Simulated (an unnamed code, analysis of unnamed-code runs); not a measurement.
# How often does O try the jump in MgS2O7 (P-1)?, part 2 of 2

Aim: the prefactor of a hop in MgS2O7 (P-1) (V_O hop (2.4 Å), charge 0) from the modes of the moving atom at the start and at the top of a path found beforehand. Model: a cell of 40 host atoms with 1 O taken out.

unnamed code; plane-wave PAW DFT, r2SCAN; finite-difference force constants of the moving atom alone.

So far. Step 2 (Vibrations of the moving atom at the start point): The three modes are 306, 354 and 957 cm⁻¹: all real, a minimum for this atom with the others held.

### Step 3. Vibrations of the moving atom at the top of the path

The same at the top, where the mode along the path should be imaginary.

Input file q0.top.modes/input.yaml:

```yaml
crystal:
  lattice:
    - [2.98231534, 6.71506141, 0.00484048]
    - [-6.84051911, 6.70243075, -0.00247498]
    - [-0.68096731, -0.56105045, 8.19086911]
  atoms:
    - { symbol: Mg, position: [0.23451246, 0.23655642, -0.00291548] }
    - { symbol: Mg, position: [0.74329778, 0.73162806, 0.0096787] }
    - { symbol: Mg, position: [0.24212433, 0.76125843, 0.52251299] }
[... 4 atom lines left out ...]
    - { symbol: S, position: [0.94014558, 0.43528772, 0.26329117] }
[... 2 atom lines left out ...]
    - { symbol: S, position: [0.3501768, 0.47456423, 0.27373964] }
[... 4 atom lines left out ...]
    - { symbol: O, position: [0.82186143, 0.58886803, 0.20150452] }
    - { symbol: O, position: [0.00525719, 0.66083508, 0.90812583] }
[... 2 atom lines left out ...]
    - { symbol: O, position: [1.06596382, 0.36617027, 0.13195225] }
[... 3 atom lines left out ...]
    - { symbol: O, position: [0.81478723, 0.34732174, 0.28661487] }
[... 2 atom lines left out ...]
    - { symbol: O, position: [0.06015298, 0.435599, 0.41323721] }
[... 2 atom lines left out ...]
    - { symbol: O, position: [0.53581329, 0.64431036, 0.55693226] }
    - { symbol: O, position: [0.47024707, 0.36534809, 0.40088571] }
[... 6 atom lines left out ...]
    - { symbol: O, position: [0.44006501, 0.55891334, 0.18661717] }
    - { symbol: O, position: [0.83152677, 0.88204115, 0.14841527] }
  symmetry: { detect: false }
basis:
  ecutwfc: 500
  xc_grid: 2
hamiltonian:
  xc: r2scan
kpoints:
  mp_grid: { grid: [1, 1, 1] }
scf:
  occupations: { method: fixed }
  max_iter: 80
phonons:
  supercell: [1, 1, 1]
  displaced_sites: [37]
  amplitude: 0.02
```

The run is started by

```console
> dft run input.yaml --threads 4 --pin off --max-ram 7536MiB --backend cpu --events-out ev --progress --plain --runs-dir out
```

Numbers of over 12 decimals in the logs are rounded to 6 here.

Log:

```text
[...]
Crystal: 39 atoms, lattice volume = 540.017 Å³
Basis set: ecut = 500 eV, 13683 PW (Γ), exchange–correlation on 108×144×128 points (8 copies of the dense FFT grid, shifted against one another)
Bands: 164, of which v1, the nominal top of the filled ones, is band 125 counted from 1 (124 counted from 0)
Symmetry: 1 space group operations
k-points: 1
[...]
SCF iter   1: F=—  HF=-30300.075551 eV  |F-HF|=—  |Δ(HF+E_count)|=         —  Δρ=1.04e-2  dr2=6.64e-1  dr2_τ=4.28e0  ethr=1.77e-3  ⟨swp⟩=5.0  Hψ=637  notcnv=0  defer=37
[...]
SCF iter  12: F=-30300.600160 eV  HF=-30300.600160 eV  |F-HF|=7.46e-10  |Δ(HF+E_count)|=   5.87e-9  Δρ=2.53e-7  dr2=4.37e-10  dr2_τ=3.19e-11  ethr=1.00e-12  ⟨swp⟩=14.0  Hψ=935  notcnv=0
SCF 1 converged in 12 iterations: F = -30300.600160 eV  dr2 = 4.37e-10
[...]
SCF iter   2: F=-30300.600160 eV  HF=-30300.600160 eV  |F-HF|=4.37e-10  |Δ(HF+E_count)|=  4.22e-10  Δρ=1.25e-7  dr2=1.48e-10  dr2_τ=1.01e-11  ethr=1.00e-12  ⟨swp⟩=4.0  Hψ=489  notcnv=0
SCF 2 converged in 2 iterations: F = -30300.600160 eV  dr2 = 1.48e-10
[...]
SCF iter   9: F=-30300.599375 eV  HF=-30300.599375 eV  |F-HF|=5.09e-11  |Δ(HF+E_count)|=  5.46e-10  Δρ=1.25e-7  dr2=7.80e-11  dr2_τ=7.75e-12  ethr=1.00e-12  ⟨swp⟩=4.0  Hψ=627  notcnv=0
SCF 3 converged in 9 iterations: F = -30300.599375 eV  dr2 = 7.80e-11
[...]
SCF iter   7: F=-30300.599059 eV  HF=-30300.599059 eV  |F-HF|=4.00e-11  |Δ(HF+E_count)|=  4.04e-10  Δρ=1.27e-7  dr2=7.98e-11  dr2_τ=9.67e-12  ethr=1.00e-12  ⟨swp⟩=5.0  Hψ=600  notcnv=0
SCF 4 converged in 7 iterations: F = -30300.599059 eV  dr2 = 7.98e-11
[...]
SCF iter  11: F=-30300.591206 eV  HF=-30300.591206 eV  |F-HF|=0.00e0  |Δ(HF+E_count)|=  1.46e-11  Δρ=4.90e-8  dr2=1.37e-11  dr2_τ=1.46e-12  ethr=1.00e-12  ⟨swp⟩=4.0  Hψ=561  notcnv=0
SCF 5 converged in 11 iterations: F = -30300.591206 eV  dr2 = 1.37e-11
[...]
SCF iter   8: F=-30300.590135 eV  HF=-30300.590135 eV  |F-HF|=3.64e-12  |Δ(HF+E_count)|=  1.16e-10  Δρ=9.36e-8  dr2=4.27e-11  dr2_τ=5.50e-12  ethr=1.00e-12  ⟨swp⟩=4.0  Hψ=521  notcnv=0
SCF 6 converged in 8 iterations: F = -30300.590135 eV  dr2 = 4.27e-11
[...]
SCF iter  10: F=-30300.596418 eV  HF=-30300.596418 eV  |F-HF|=2.18e-11  |Δ(HF+E_count)|=  5.46e-10  Δρ=1.46e-7  dr2=9.48e-11  dr2_τ=1.16e-11  ethr=1.00e-12  ⟨swp⟩=5.0  Hψ=586  notcnv=0
SCF 7 converged in 10 iterations: F = -30300.596418 eV  dr2 = 9.48e-11
[...]
SCF iter   8: F=-30300.597019 eV  HF=-30300.597019 eV  |F-HF|=0.00e0  |Δ(HF+E_count)|=  6.55e-11  Δρ=6.82e-8  dr2=2.53e-11  dr2_τ=2.42e-12  ethr=1.00e-12  ⟨swp⟩=4.0  Hψ=514  notcnv=0
SCF 8 converged in 8 iterations: F = -30300.597019 eV  dr2 = 2.53e-11
SCF converged after 2 iterations
Free energy (F): -30300.600160 eV
[...]
Internal energy: -30300.600160 eV  (E = F + TS)
E sigma→0 (E₀):  -30300.600160 eV
Fermi energy:    2.537996 eV
[...]
--- Forces (eV/Å), atoms counted from 1 ---
  atom   1  Mg    -0.01598507    -0.00764587     0.00943007
  atom   2  Mg     0.01217366    -0.00559839     0.00335859
  atom   3  Mg     0.01477487    -0.01007641     0.00167332
  [... 4 atoms left out ...]
  atom   8  S     -0.02902929     0.04000320     0.00517068
  [... 2 atoms left out ...]
  atom  11  S     -0.02267514    -0.00589206     0.02705110
  [... 4 atoms left out ...]
  atom  16  O      0.00836750    -0.02575383    -0.00443440
  atom  17  O     -0.01219722     0.01266941     0.00349317
  [... 2 atoms left out ...]
  atom  20  O      0.02310378    -0.03313791    -0.03899458
  [... 6 atoms left out ...]
  atom  27  O      0.01650480     0.01128213     0.00049149
  [... 3 atoms left out ...]
  atom  31  O      0.02678778     0.01600478     0.00692643
  [... 6 atoms left out ...]
  atom  38  O      0.00708032     0.01161709    -0.01421987
  [... 1 atom left out ...]
  max |Σ_I F_I| component: 2.48e-3 eV/Å
--- Band table (eV) ---
[...]
transpose residual: 3.1e-2 eV/Å²
[...]
frequencies among the named sites at Γ of the cell (cm⁻¹): -122.61 303.97 1049.91
  unstable modes among the named sites: 1
  frequencies as built, with no sum rule (cm⁻¹): -123.05 304.26 1049.90
  zero-point energy: 0.083930 eV/cell   skipped modes (ω ≤ 0): 1, of them read as no rigid motion or as one in doubt: 1 (1.000e0 modes/cell left out, lowest -122.61 cm⁻¹)
[...]
```

Elapsed: 32 s, on 4 threads of Arm Neoverse V2, shared host; peak memory 0.82 GiB.

Numbers from this step:

```yaml
free_energy: -30300.6002 eV
frequencies_of_moving_atom: -122.6, 304.0, 1050 cm⁻¹ (negative: imaginary)
```

The three modes are 123i, 304 and 1050 cm⁻¹: one imaginary, a saddle of first order for this atom with the others held.

### Step 4. Attempt frequency and hop rate

Analysis of the runs above: harmonic transition-state theory from the moving atom's modes alone (Vineyard), r2SCAN.

It gives:

* attempt frequency: 9.752 THz

Table of hop rate by temperature:

```
temperature (K)  hop rate (1/s)
            200         3.9e-32
            300         2.5e-17
            400         6.2e-10
            600          0.0155
            800            77.6
           1000           12876
```

### Step 5. Outcome

- attempt frequency (attempt frequency and hop rate): 9.75 THz

What this shows: The attempt frequency, the product of the three frequencies at the start over that of the two real ones at the top (Vineyard), is 9.8 THz. With the barrier of 1.76 eV it gives 1.5e-02 hops a second at 600 K along this one path; equivalent neighbouring sites multiply that. The host's atoms were held, though they move along the path too, so the prefactor is rough. Keep in mind: sampling at the zone centre alone can move energies of charged and open-shell states by tenths of an eV or more in cells of this size; periodic copies of the defect are only 7.3 Å apart.

[Logs are printed without paths, hosts, clocks, repeated set-up lines and the standing remarks that a program may print on its own settings, such as how far it seeks lower states.]

[Hosts, paths, dates, database ids (printed as entryN), source tags and the programs' standing remarks are cut or masked in the printed files.]
